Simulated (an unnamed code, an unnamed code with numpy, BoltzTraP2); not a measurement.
# Strain and the band edges of TaCuN2, part 2 of 2

What does a small strain do to the gap and valleys of TaCuN2? The cell was relaxed beforehand at this level; its volume lies 1.5 % under that of the starting entry.

unnamed code; DFT PBEsol, scalar-relativistic, plane waves, PAW.

So far. Step 5 (Strained cell: uniform, -0.5 %): The pressure is 3.49 GPa.

## Step 8: Strained cell: along z, +0.5 %

A stretch along z gives the potentials and stresses for that axis.

input.yaml reads:

```yaml
crystal:
  lattice:
    - [1.5608004107, 0.9011285372, 5.809591136]
    - [-1.5608004107, 0.9011285372, 5.809591136]
    - [0.0, -1.8022570745, 5.8095911359]
  atoms:
    - { symbol: Ta, position: [0.5, 0.5, 0.5] }
    - { symbol: Cu, position: [1.0, 0.0, 0.0] }
    - { symbol: "N", position: [0.1055681483, 0.1055681483, 0.1055681483] }
    - { symbol: "N", position: [0.8944318517, 0.8944318517, 0.8944318517] }
kpoints:
  mp_grid: { grid: [12, 12, 12] }
hamiltonian:
  xc: pbesol
scf:
  occupations: { method: gaussian, width: 0.01 }
  n_extra_bands: 8
output:
  forces: true
  stress: true
  eigenvalues: true
  eigenstates:
    kpoints:
      - [0.0, 0.0, 0.5]
      - [0.0, 0.5, 0.0]
      - [0.5, 0.0, 0.0]
      - [-0.32819798, -0.32819798, 0.302109328]
      - [-0.32819798, 0.302109328, -0.32819798]
      - [0.302109328, -0.32819798, -0.32819798]
      - [-0.078202651, -0.078202651, 0.450004624]
      - [-0.078202651, 0.450004624, -0.078202651]
      - [0.450004624, -0.078202651, -0.078202651]
      - [0.5, 0.5, 0.5]
  write_potential: true
  volumetric_format: npy
relax:
  adjacent_minimum: "off"
  f_tol: 0.002
  max_steps: 30
```

Run with:

```bash
> dft run input.yaml --threads 2 --pin off --max-ram 5120MiB --backend cpu --events-out ev --progress --plain --runs-dir out
```

Numbers of over 12 decimals in the logs are rounded to 6 here.

What it wrote:

```text
[...]
Crystal: 4 atoms, lattice volume = 49.027 Å³
Basis set: ecut = 420 eV, 961 PW (Γ), FFT grids on a1−a2, a2, −a2+a3, exchange–correlation on 48×90×48 points (8 copies of the dense FFT grid, shifted against one another)
Bands: 29, of which v1, the nominal top of the filled ones, is band 21 counted from 1 (20 counted from 0)
Symmetry: 12 space group operations
[...]
--- Relaxed structure (3 steps of the walk, 3 accepted, 0 SCFs on fresh bases) ---
  F+E_penalty+E_count = -17154.66640105 eV   max|allowed force component| = 9.673e-6 eV/Å
  atoms:
    - { symbol: Ta, position: [0.500000, 0.500000, 0.5] }
    - { symbol: Cu, position: [1.0, 1.1102230246251565e-16, 0.0] }
    - { symbol: N, position: [0.105530, 0.105530, 0.105530] }
    - { symbol: N, position: [0.894470, 0.894470, 0.894470] }
[key lines of the parts left out:]
SCF converged after 6 iterations
Free energy (F): -17154.666401 eV
Fermi energy:    13.226533 eV
P = ⅓ Tr σ = -1.3053 GPa (-13.053 kbar)
```

The job ended after 26 s (2 threads of Intel Xeon Platinum 8259CL at 2.50GHz (Skylake/Cascade Lake), shared host; peak memory 0.59 GiB; 51 s of CPU time).

From the run's Fermi level; bands 1 to 21 are filled. Levels at the listed points:

```csv
k1,k2,k3,band 19 (eV),band 20 (eV),band 21 (eV),band 22 (eV),band 23 (eV),band 24 (eV)
0,0,0.5,-1.234,-0.801,-0.5636,0.1861,3.036,3.305
0,0.5,0,-1.234,-0.801,-0.5636,0.1861,3.036,3.305
0.5,0,0,-1.234,-0.801,-0.5636,0.1861,3.036,3.305
-0.3282,-0.3282,0.3021,-1.69,-1.141,-0.932,0.2079,2.823,3.159
-0.3282,0.3021,-0.3282,-1.69,-1.141,-0.932,0.2079,2.823,3.159
0.3021,-0.3282,-0.3282,-1.69,-1.141,-0.932,0.2079,2.823,3.159
-0.0782,-0.0782,0.45,-1.288,-0.8266,-0.591,0.201,3.111,3.301
-0.0782,0.45,-0.0782,-1.288,-0.8266,-0.591,0.201,3.111,3.301
0.45,-0.0782,-0.0782,-1.288,-0.8266,-0.591,0.201,3.111,3.301
0.5,0.5,0.5,-2.173,-0.186,-0.186,0.9906,0.9906,2.74
```

## Step 9: Strained cell: along z, -0.5 %

The same strain reversed: the difference of the two runs gives the linear term.

Changes to input.yaml since step 8:

```diff
@@ -2,5 +2,5 @@
   lattice:
-    - [1.5608004107, 0.9011285372, 5.809591136]
-    - [-1.5608004107, 0.9011285372, 5.809591136]
-    - [0.0, -1.8022570745, 5.8095911359]
+    - [1.5608004107, 0.9011285372, 5.751784259]
+    - [-1.5608004107, 0.9011285372, 5.751784259]
+    - [0.0, -1.8022570745, 5.751784259]
   atoms:
```

What it wrote:

```text
[...]
Crystal: 4 atoms, lattice volume = 48.539 Å³
Basis set: ecut = 420 eV, 955 PW (Γ), FFT grids on a1−a2, a2, −a2+a3, exchange–correlation on 48×90×48 points (8 copies of the dense FFT grid, shifted against one another)
Bands: 29, of which v1, the nominal top of the filled ones, is band 21 counted from 1 (20 counted from 0)
Symmetry: 12 space group operations
[...]
--- Relaxed structure (3 steps of the walk, 3 accepted, 0 SCFs on fresh bases) ---
  F+E_penalty+E_count = -17154.66635925 eV   max|allowed force component| = 9.097e-6 eV/Å
  atoms:
    - { symbol: Ta, position: [0.500000, 0.500000, 0.5] }
    - { symbol: Cu, position: [1.000000, 0.0, 0.0] }
    - { symbol: N, position: [0.105616, 0.105616, 0.105616] }
    - { symbol: N, position: [0.894384, 0.894384, 0.894384] }
[key lines of the parts left out:]
SCF converged after 6 iterations
Free energy (F): -17154.666359 eV
Fermi energy:    13.433964 eV
P = ⅓ Tr σ = 1.3547 GPa (13.547 kbar)
```

It took 28 s on 2 threads; peak memory 0.57 GiB; 54 s of CPU time.

From the run's Fermi level; bands 1 to 21 are filled. Levels at the listed points:

| k1 | k2 | k3 | band 19 (eV) | band 20 (eV) | band 21 (eV) | band 22 (eV) | band 23 (eV) | band 24 (eV) |
| --- | --- | --- | --- | --- | --- | --- | --- | --- |
| 0 | 0 | 0.5 | -1.238 | -0.8156 | -0.5856 | 0.1886 | 2.983 | 3.267 |
| 0 | 0.5 | 0 | -1.238 | -0.8156 | -0.5856 | 0.1886 | 2.983 | 3.267 |
| 0.5 | 0 | 0 | -1.238 | -0.8156 | -0.5856 | 0.1886 | 2.983 | 3.267 |
| -0.3282 | -0.3282 | 0.3021 | -1.709 | -1.161 | -0.9583 | 0.2198 | 2.831 | 3.132 |
| -0.3282 | 0.3021 | -0.3282 | -1.709 | -1.161 | -0.9583 | 0.2198 | 2.831 | 3.132 |
| 0.3021 | -0.3282 | -0.3282 | -1.709 | -1.161 | -0.9583 | 0.2198 | 2.831 | 3.132 |
| -0.0782 | -0.0782 | 0.45 | -1.293 | -0.8417 | -0.6134 | 0.2051 | 3.052 | 3.263 |
| -0.0782 | 0.45 | -0.0782 | -1.293 | -0.8417 | -0.6134 | 0.2051 | 3.052 | 3.263 |
| 0.45 | -0.0782 | -0.0782 | -1.293 | -0.8417 | -0.6134 | 0.2051 | 3.052 | 3.263 |
| 0.5 | 0.5 | 0.5 | -2.226 | -0.1885 | -0.1885 | 0.9615 | 0.9615 | 2.746 |

## Step 10: Deformation potentials

Levels of different cells share no zero. Differences between bands need none; single edges are taken against a deep semicore band.

This step: DFT PBEsol, scalar-relativistic, plane waves, PAW (unnamed code with numpy post-processing).

This step gave:

```yaml
modulus_for_uniform_scaling_voigt: 224.9 GPa
conduction_volume_potential: -1.764 eV, from the deepest semicore band
valence_volume_potential: -3.629 eV, from the deepest semicore band
longitudinal_constants: 376.6, 376.6, 522.2 GPa, along x, y and z of the run's Cartesian frame, ions relaxed
effective_acoustic_potentials: 4.43, 4.63 eV, electrons and holes, as the scattering model takes them: the volume part, with a shear part where a uniaxial potential or b and d were obtained; below cubic symmetry the r.m.s. over the strain directions that were run, each counted once
bulk_modulus: 217 GPa
volume_deformation_potential_of_the_gap: 1.865 eV, dE_gap/dlnV
pressure_coefficient_of_the_gap: -10.7 meV/GPa
```

Central differences at +-0.005; hydro per unit volume strain; mean over a degenerate set; potential at the nuclei: smooth potential under a Gaussian of 0.2 Å, mean over atoms; neither reference gives absolute potentials. Deformation, by row:

| strain | band | point | kx (Å⁻¹) | ky (Å⁻¹) | kz (Å⁻¹) | dE/d(strain), from the electrostatic potential at the nuclei (eV) | the same from the deepest semicore band (eV) | lowest branch less the mean (eV) | highest branch less the mean (eV) |
| --- | --- | --- | --- | --- | --- | --- | --- | --- | --- |
| hydro | conduction | L | 0 | 1.162 | -0.181 | - | -1.764 | - | - |
| hydro | conduction | (0.33,0.33,0.7) | 0 | 0.859 | -0.491 | - | -2.407 | - | - |
| hydro | conduction | (0.08,0.08,0.55) | 0 | 1.097 | -0.256 | - | -1.843 | - | - |
| hydro | valence | T | 0 | 0 | -0.543 | - | -3.629 | 0 | 0 |
| xx | conduction | L | 0 | 1.162 | -0.181 | - | 1.193 | - | - |
| xx | conduction | L | 1.006 | -0.581 | -0.181 | - | 0.112 | - | - |
| xx | conduction | (0.33,0.33,0.7) | 0 | 0.859 | -0.491 | - | 1.96 | - | - |
| xx | conduction | (0.33,0.33,0.7) | 0.744 | -0.43 | -0.491 | - | -1.021 | - | - |
| xx | conduction | (0.08,0.08,0.55) | 0 | 1.097 | -0.256 | - | 1.249 | - | - |
| xx | conduction | (0.08,0.08,0.55) | 0.95 | -0.548 | -0.256 | - | 0.029 | - | - |
| xx | valence | T | 0 | 0 | -0.543 | - | -2.603 | -1.816 | 1.816 |
| zz | conduction | L | 0 | 1.162 | -0.181 | - | -6.231 | - | - |
| zz | conduction | (0.33,0.33,0.7) | 0 | 0.859 | -0.491 | - | -7.167 | - | - |
| zz | conduction | (0.08,0.08,0.55) | 0 | 1.097 | -0.256 | - | -6.39 | - | - |
| zz | valence | T | 0 | 0 | -0.543 | - | -5.73 | 0 | 0 |

One per cent more volume, by uniform scaling, moves the gap of 0.37 eV by +19 meV.

## Step 11: Summary of results

* modulus for uniform scaling (Voigt): 224.9 GPa
* conduction volume potential: -1.764 eV, from the deepest semicore band
* valence volume potential: -3.629 eV, from the deepest semicore band
* longitudinal constants: 376.6, 376.6, 522.2 GPa, along x, y and z of the run's Cartesian frame, ions relaxed
* effective acoustic potentials: 4.43, 4.63 eV, electrons and holes, as the scattering model takes them: the volume part, with a shear part where a uniaxial potential or b and d were obtained; below cubic symmetry the r.m.s. over the strain directions that were run, each counted once
* bulk modulus: 217 GPa
* volume deformation potential of the gap: 1.865 eV, dE_gap/dlnV
* pressure coefficient of the gap: -10.7 meV/GPa

**Reading.** The gap changes by 1.86 eV per unit of uniform volume strain, and by -11 meV per GPa of hydrostatic pressure. Uniform shrinking of the cell narrows the gap. Pressure strains the axes unevenly, so the pressure coefficient follows from the strain along each axis and is not the volume potential over the bulk modulus. Differences between bands need no reference. Shifts of a single edge depend on the reference, and the one used here is not absolute. Spin–orbit coupling is left out, which can shift and split bands of the heavier elements. Below cubic symmetry pressure strains the axes unequally, so the pressure coefficient is built from the potentials along the axes and differs from −a/B.

[Launcher and loader lines and one remark on files are left out of these logs.]

[Logs are printed without paths, hosts, clocks, repeated set-up lines and the standing remarks that a program may print on its own settings, such as how far it seeks lower states.]

[Hosts, paths, dates, database ids (printed as entryN), source tags and the programs' standing remarks are cut or masked in the printed files.]
